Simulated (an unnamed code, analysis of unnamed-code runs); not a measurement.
# Migration in ZnWO4 (P2/c): V_O hop (2.7 Å), charge +2

Wanted: path and barrier of a jump of O in ZnWO4 (P2/c) at charge +2. The case: V_O hop (2.7 Å), in a cell of 48 host atoms with 1 O taken out.

Method: plane-wave PAW DFT, PBEsol; nudged elastic band between two relaxed defect structures at fixed charge in a uniform background, in the unnamed code.

This is a report of a sequence of runs, with most program output left out.

## (1) Set-up

The cell holds 47 atoms: 8 Zn, 8 W and 31 O. Cell: a = 8.887 Å, b = 8.834 Å, c = 8.887 Å, α = 116.5°, β = 100.0°, γ = 112.7°. It derives from ZnWO4 (space group P2/c). Nearest the centre at fractional (0.437, 0.375, 0.562): O44 at 1.37 Å, Zn5 at 1.72 Å, Zn1 at 2.47 Å, Zn4 at 2.47 Å, O37 at 2.48 Å, O34 at 2.48 Å, O25 at 2.54 Å, O32 at 2.55 Å. The cell carries charge +2.

The cell's shortest repeat is 8.8 Å.

## (2) Relaxation of the start point, charge +2

A barrier is counted from a minimum, so both ends are relaxed first. Small random displacements break the symmetry of the ideal sites, so that the defect can distort if it gains by it. The charge of +2 is set by the electron count, and a uniform background keeps the cell neutral.

Contents of qp2_c48k1s.start/input.yaml:

```yaml
crystal:
  lattice:
    - [-4.71562392, 5.71544882, 4.90712526]
    - [4.61509776, -5.71544882, 4.90733612]
    - [4.71562392, 5.71544882, -4.90712526]
  atoms:
    - { symbol: Zn, position: [0.21393619, 0.125, 0.58893619] }
    - { symbol: Zn, position: [0.21393619, 0.625, 0.08893619] }
    - { symbol: Zn, position: [0.71393619, 0.125, 0.08893619] }
    - { symbol: Zn, position: [0.71393619, 0.625, 0.58893619] }
    - { symbol: Zn, position: [0.28606381, 0.375, 0.41106381] }
    - { symbol: Zn, position: [0.28606381, 0.875, 0.91106381] }
    - { symbol: Zn, position: [0.78606381, 0.375, 0.91106381] }
    - { symbol: Zn, position: [0.78606381, 0.875, 0.41106381] }
[... 35 atom lines left out ...]
    - { symbol: O, position: [0.36045962, 0.41979584, 0.68325035] }
    - { symbol: O, position: [0.36045962, 0.91979584, 0.18325035] }
    - { symbol: O, position: [0.86045962, 0.41979584, 0.18325035] }
    - { symbol: O, position: [0.86045962, 0.91979584, 0.68325035] }
total_charge: 2
basis:
  ecutwfc: 420
  xc_grid: 2
hamiltonian:
  xc: pbesol
kpoints:
  mp_grid: { grid: [1, 1, 1], shift: [0.25, 0.25, 0.25] }
scf:
  occupations: { method: fixed }
  max_iter: 120
output:
  forces: true
relax:
  f_tol: 0.02
  max_steps: 70
  random_displacement: { amplitude: 0.03, seed: 3199 }
```

The run is started by

```bash
$ dft run input.yaml --threads 32 --pin off --max-ram 84787MiB --backend cuda --events-out ev --progress --plain --runs-dir out --max-vram 78GiB
```

Wall time 4 s (1 × NVIDIA GB200 with 32 threads of Arm Neoverse V2, shared host); peak memory 1.1 GiB.

The steps of the relaxation:

```
step  energy less that of the first step (eV)  largest force component (eV/Å)
   1                                   0.0000                          3.5957
   2                                  -1.7055                          2.5738
   3                                  -2.4224                          1.3588
   4                                  -2.7038                          1.6438
   5                                  -2.8148                          0.3966
   6                                  -2.8296                          0.0832
   7                                  -2.8322                          0.0618
   8                                  -2.8349                          0.0202
   9                                  -2.8351                          0.0045
```

The atoms that moved most (Å, from the sites as typed, ahead of the random displacement, the mean shift of all atoms taken out):

| atom | dx | dy | dz | length |
| --- | --- | --- | --- | --- |
| W15 | -0.327 | 0.393 | -0.190 | 0.545 |
| O20 | -0.215 | 0.098 | -0.069 | 0.246 |
| Zn8 | -0.155 | 0.142 | 0.080 | 0.225 |
| Zn4 | 0.162 | 0.010 | 0.152 | 0.222 |
| W10 | 0.051 | 0.024 | -0.188 | 0.197 |
| Zn5 | 0.057 | -0.126 | -0.064 | 0.152 |
| O23 | 0.003 | -0.132 | -0.036 | 0.137 |
| Zn6 | 0.113 | 0.060 | -0.036 | 0.133 |

Neighbours of O44 at the end:

```csv
atom,distance (Å)
W16,1.813
Zn1,2.015
Zn5,2.202
O34,2.714
O32,2.746
O37,2.768
O19,2.787
O43,2.837
O26,2.878
```

This step gave:

```yaml
free_energy: -125719.3178 eV
r_m_s_move_of_the_farther_half_of_the_atoms: 0.1022 Å
largest_move_from_the_ideal_geometry_of_this_structure_a_common_shift_of_the_far_atoms_taken_out: 0.5461 Å
```

The relaxation gained 2.835 eV and ended with a largest force component of 0.0045 eV/Å.

## (3) Relaxation of the end point, charge +2

The end point is relaxed in the same cell and settings, so that the two energies compare. Atoms more than 3.2 Å from the middle of the hop start where the first relaxation left them, the nearer ones on or close to their ideal places, with small random displacements.

Contents of qp2_c48k1s.end/input.yaml:

```yaml
crystal:
  lattice:
    - [-4.71562392, 5.71544882, 4.90712526]
    - [4.61509776, -5.71544882, 4.90733612]
    - [4.71562392, 5.71544882, -4.90712526]
  atoms:
    - { symbol: Zn, position: [0.21393619, 0.125, 0.58893619] }
    - { symbol: Zn, position: [0.20834922, 0.61937834, 0.08402043] }
[... 1 atom line left out ...]
    - { symbol: Zn, position: [0.71393619, 0.625, 0.58893619] }
    - { symbol: Zn, position: [0.28606381, 0.375, 0.41106381] }
[... 9 atom lines left out ...]
    - { symbol: W, position: [0.53431199, 0.125, 0.40931199] }
    - { symbol: W, position: [0.53431199, 0.625, 0.90931199] }
[... 2 atom lines left out ...]
    - { symbol: O, position: [0.58546957, 0.42410694, 0.94439683] }
[... 3 atom lines left out ...]
    - { symbol: O, position: [0.7702899, 0.32589306, 0.66136263] }
[... 1 atom line left out ...]
    - { symbol: O, position: [0.41453043, 0.07589306, 0.55560317] }
[... 6 atom lines left out ...]
    - { symbol: O, position: [0.7297101, 0.67410694, 0.83863737] }
[... 1 atom line left out ...]
    - { symbol: O, position: [0.48654549, 0.66979584, 0.55933621] }
[... 2 atom lines left out ...]
    - { symbol: O, position: [0.13954038, 0.08020416, 0.31674965] }
[... 6 atom lines left out ...]
    - { symbol: O, position: [0.513277, 0.329796, 0.440409] }
[... 2 atom lines left out ...]
    - { symbol: O, position: [0.86713728, 0.93472977, 0.68348585] }
total_charge: 2
basis:
  ecutwfc: 420
  xc_grid: 2
hamiltonian:
  xc: pbesol
kpoints:
  mp_grid: { grid: [1, 1, 1], shift: [0.25, 0.25, 0.25] }
scf:
  occupations: { method: fixed }
  max_iter: 120
output:
  forces: true
relax:
  f_tol: 0.02
  max_steps: 70
  random_displacement: { amplitude: 0.01, seed: 3199 }
```

It took 4.1 s on 1 × NVIDIA GB200 with 32 threads; peak memory 1.1 GiB; 20 s of CPU time.

Relaxation path:

| step | energy less that of the first step (eV) | largest force component (eV/Å) |
| --- | --- | --- |
| 1 | 0.0000 | 4.8316 |
| 2 | -2.5714 | 2.4746 |
| 3 | -3.4462 | 1.3112 |
| 4 | -3.7300 | 1.4312 |
| 5 | -3.8833 | 0.5779 |
| 6 | -3.9032 | 0.1424 |
| 7 | -3.8044 | 0.5019 |
| 8 | -3.9185 | 0.0386 |
| 9 | -3.9191 | 0.0113 |

Relaxation step 7 was tried and not accepted.

The atoms that moved most (Å, from the sites as typed, ahead of the random displacement):

```
atom      dx      dy      dz  length
 W16   0.331   0.387   0.190   0.543
 Zn8   0.314  -0.005  -0.164   0.355
 O20   0.225  -0.116   0.047   0.258
 O24   0.225   0.105   0.047   0.253
 Zn6  -0.220  -0.005   0.071   0.231
 Zn1  -0.158   0.003  -0.151   0.219
 O42  -0.044  -0.099  -0.173   0.204
 O47  -0.044   0.089  -0.174   0.200
```

Neighbours of O44 at the end:

| atom | distance (Å) |
| --- | --- |
| W15 | 1.813 |
| Zn4 | 2.015 |
| Zn5 | 2.202 |
| O37 | 2.714 |
| O25 | 2.747 |
| O34 | 2.768 |
| O23 | 2.788 |
| O45 | 2.837 |
| O31 | 2.878 |

Read from the output:

| Property | Result |
| --- | --- |
| free energy | -125719.3178 eV |
| r.m.s. move of the farther half of the atoms | 0.1018 Å |
| largest move from the ideal geometry of this structure, a common shift of the far atoms taken out | 0.5460 Å |

The relaxation gained 3.919 eV and ended with a largest force component of 0.011 eV/Å. The end lies within 1 meV of the start.

## (4) Nudged elastic band, charge +2

3 movable images are laid between the ends on a pair-potential path, which keeps atoms from colliding in the first guess. Each image feels the true force across the path and a spring force along it. The highest image is set to climb to the top of the path.

This step: plane-wave PAW DFT, PBEsol; nudged elastic band between two relaxed defect structures at fixed charge in a uniform background.

Contents of qp2_c48k1s.neb/input.yaml:

```yaml
crystal:
  lattice:
    - [-4.71562392, 5.71544882, 4.90712526]
    - [4.61509776, -5.71544882, 4.90733612]
    - [4.71562392, 5.71544882, -4.90712526]
  atoms:
    - { symbol: Zn, position: [0.22124672, 0.13253739, 0.59308573] }
    - { symbol: Zn, position: [0.20842333, 0.61911661, 0.08388748] }
    - { symbol: Zn, position: [0.71131033, 0.12187279, 0.08251213] }
    - { symbol: Zn, position: [0.73043986, 0.65785015, 0.6070276] }
    - { symbol: Zn, position: [0.26869837, 0.37427463, 0.40578527] }
    - { symbol: Zn, position: [0.28780815, 0.88317159, 0.92806118] }
    - { symbol: Zn, position: [0.78454564, 0.37815287, 0.9080271] }
    - { symbol: Zn, position: [0.80687742, 0.86652171, 0.40669869] }
    - { symbol: W, position: [0.46780652, 0.37721384, 0.09245784] }
    - { symbol: W, position: [0.44883409, 0.8608646, 0.59775995] }
    - { symbol: W, position: [0.96332052, 0.3808731, 0.59141029] }
    - { symbol: W, position: [0.96869069, 0.87899492, 0.09120383] }
    - { symbol: W, position: [0.03848774, 0.13303632, 0.91331257] }
    - { symbol: W, position: [0.02594584, 0.61915975, 0.4033308] }
    - { symbol: W, position: [0.54952135, 0.07018608, 0.40805927] }
    - { symbol: W, position: [0.53481803, 0.62420213, 0.90720908] }
    - { symbol: O, position: [0.07904759, 0.42778238, 0.44273483] }
    - { symbol: O, position: [0.08390943, 0.92600053, 0.94198135] }
    - { symbol: O, position: [0.58859315, 0.42827694, 0.94810192] }
    - { symbol: O, position: [0.58718213, 0.89372503, 0.42952527] }
    - { symbol: O, position: [0.27224308, 0.32892612, 0.16539881] }
    - { symbol: O, position: [0.26747066, 0.82258103, 0.67243748] }
    - { symbol: O, position: [0.75526223, 0.32232405, 0.64986581] }
    - { symbol: O, position: [0.77154176, 0.82728916, 0.15947686] }
    - { symbol: O, position: [0.41964675, 0.07358599, 0.55343249] }
    - { symbol: O, position: [0.4140006, 0.57670507, 0.0532461] }
    - { symbol: O, position: [0.91431623, 0.07896811, 0.05539915] }
    - { symbol: O, position: [0.90376045, 0.57224216, 0.54895515] }
    - { symbol: O, position: [0.23360037, 0.18025398, 0.8418213] }
    - { symbol: O, position: [0.23052902, 0.67567738, 0.3439667] }
    - { symbol: O, position: [0.72256226, 0.17421399, 0.33246041] }
    - { symbol: O, position: [0.73194942, 0.67551243, 0.83637341] }
    - { symbol: O, position: [0.48803764, 0.17218864, 0.06243577] }
    - { symbol: O, position: [0.48461956, 0.66231408, 0.56136339] }
    - { symbol: O, position: [0.98017715, 0.17367684, 0.55459529] }
    - { symbol: O, position: [0.98863524, 0.67330639, 0.05984668] }
    - { symbol: O, position: [0.14755229, 0.08647026, 0.31629391] }
    - { symbol: O, position: [0.13545771, 0.58146843, 0.81648446] }
    - { symbol: O, position: [0.63642648, 0.07645075, 0.80618131] }
    - { symbol: O, position: [0.63968554, 0.57617074, 0.32363198] }
    - { symbol: O, position: [0.0115918, 0.33412249, 0.94144661] }
    - { symbol: O, position: [0.02486219, 0.83807753, 0.44564636] }
    - { symbol: O, position: [0.51235432, 0.82794338, 0.93691595] }
    - { symbol: O, position: [0.36684133, 0.41751565, 0.67528846] }
    - { symbol: O, position: [0.36449514, 0.92357268, 0.1878106] }
    - { symbol: O, position: [0.85565581, 0.42122428, 0.17836161] }
    - { symbol: O, position: [0.86721139, 0.93446804, 0.6833529] }
total_charge: 2
basis:
  ecutwfc: 420
  xc_grid: 2
hamiltonian:
  xc: pbesol
kpoints:
  mp_grid: { grid: [1, 1, 1], shift: [0.25, 0.25, 0.25] }
scf:
  occupations: { method: fixed }
  max_iter: 120
output:
  forces: true
neb:
  images: 3
  f_tol: 0.04
  climbing: true
  initial_path: idpp
  max_iterations: 45
  order_check: false
  final_atoms:
    - { symbol: Zn, position: [0.19974193, 0.09233862, 0.57190745] }
    - { symbol: Zn, position: [0.21114932, 0.62816718, 0.08873973] }
[... 1 atom line left out ...]
    - { symbol: Zn, position: [0.71101332, 0.61759526, 0.58801193] }
    - { symbol: Zn, position: [0.28205361, 0.37575434, 0.3937] }
[... 9 atom lines left out ...]
    - { symbol: W, position: [0.53357225, 0.12590058, 0.40993086] }
    - { symbol: W, position: [0.58841625, 0.67993705, 0.9786601] }
[... 2 atom lines left out ...]
    - { symbol: O, position: [0.57814532, 0.42781456, 0.9323137] }
[... 3 atom lines left out ...]
    - { symbol: O, position: [0.77046164, 0.32193913, 0.65969342] }
[... 1 atom line left out ...]
    - { symbol: O, position: [0.41143572, 0.07463409, 0.55580102] }
[... 6 atom lines left out ...]
    - { symbol: O, position: [0.73053883, 0.67665527, 0.84551152] }
[... 1 atom line left out ...]
    - { symbol: O, position: [0.48038209, 0.6636691, 0.5604107] }
[... 2 atom lines left out ...]
    - { symbol: O, position: [0.14965503, 0.08787644, 0.32168773] }
[... 6 atom lines left out ...]
    - { symbol: O, position: [0.50835701, 0.33258917, 0.44861529] }
[... 2 atom lines left out ...]
    - { symbol: O, position: [0.85812505, 0.91201735, 0.68616308] }
```

Run time: 9.5 s. Hardware: 1 × NVIDIA GB200 with 32 threads; peak memory 1.5 GiB.

Images along the path:

```
image  path (Å)  energy (eV)     O44: x, y, z (Å)
    0     0.000       0.0000  3.381, 3.570, 0.535
    1     0.991       0.8324  2.913, 3.747, 0.881
    2     1.983       2.1692  2.318, 3.916, 1.239
    3     2.970       0.8286  1.722, 3.747, 1.588
    4     3.958       0.0000  1.253, 3.569, 1.925
```

Numbers from this step:

```yaml
free_energy: -125717.1486 eV
barrier_forward: 2.169 eV
barrier_backward: 2.169 eV
end_less_start: 3.44e-5 eV
hop_length: 2.542 Å
```

Track of the atom that was set to move:

```csv
image,x (Å),y (Å),z (Å),nearest neighbour,distance (Å)
0,3.381,3.57,0.535,W,1.813
1,2.913,3.747,0.881,W,1.853
2,2.318,3.916,1.239,Zn,2.139
3,1.722,3.747,1.588,W,1.855
4,1.253,3.569,1.925,W,1.813
```

The band met its tolerance of 0.04 eV/Å after 12 iterations, with image 2 on top (the start counts as 0). O44, which moves farthest between the ends, has 1 W at 1.81 Å and 1 Zn at 2.02 Å nearest at the start and 1 Zn at 2.14 Å and 2 W at 2.21 Å at the top.

## (5) Results

```yaml
barrier_forward: 2.17 eV
barrier_backward: 2.17 eV
end_less_start: 0.00 eV
hop_length: 2.54 Å
band_iterations_as_the_log_counts_them: 12
```

The top of the band lies 2.17 eV above the start and 2.17 eV above the end, which are alike in energy and neighbours. In the end relaxations the farther half of the atoms moved by 0.10 Å r.m.s. or more, so the host itself may distort at this sampling, and part of the barrier may belong to that. The order of the top as a saddle was not checked for all atoms, so a bent path could be lower. No image-charge correction is applied; it largely cancels along a path if the charge stays localised alike. Limits: one k-point off the zone centre stands for the whole zone; periodic copies of the defect are only 8.8 Å apart; spin–orbit coupling, which can matter with heavy atoms, is left out.

[Logs are printed without paths, hosts, clocks, repeated set-up lines and the standing remarks that a program may print on its own settings, such as how far it seeks lower states.]

[Hosts, paths, dates, database ids (printed as entryN), source tags and the programs' standing remarks are cut or masked in the printed files.]
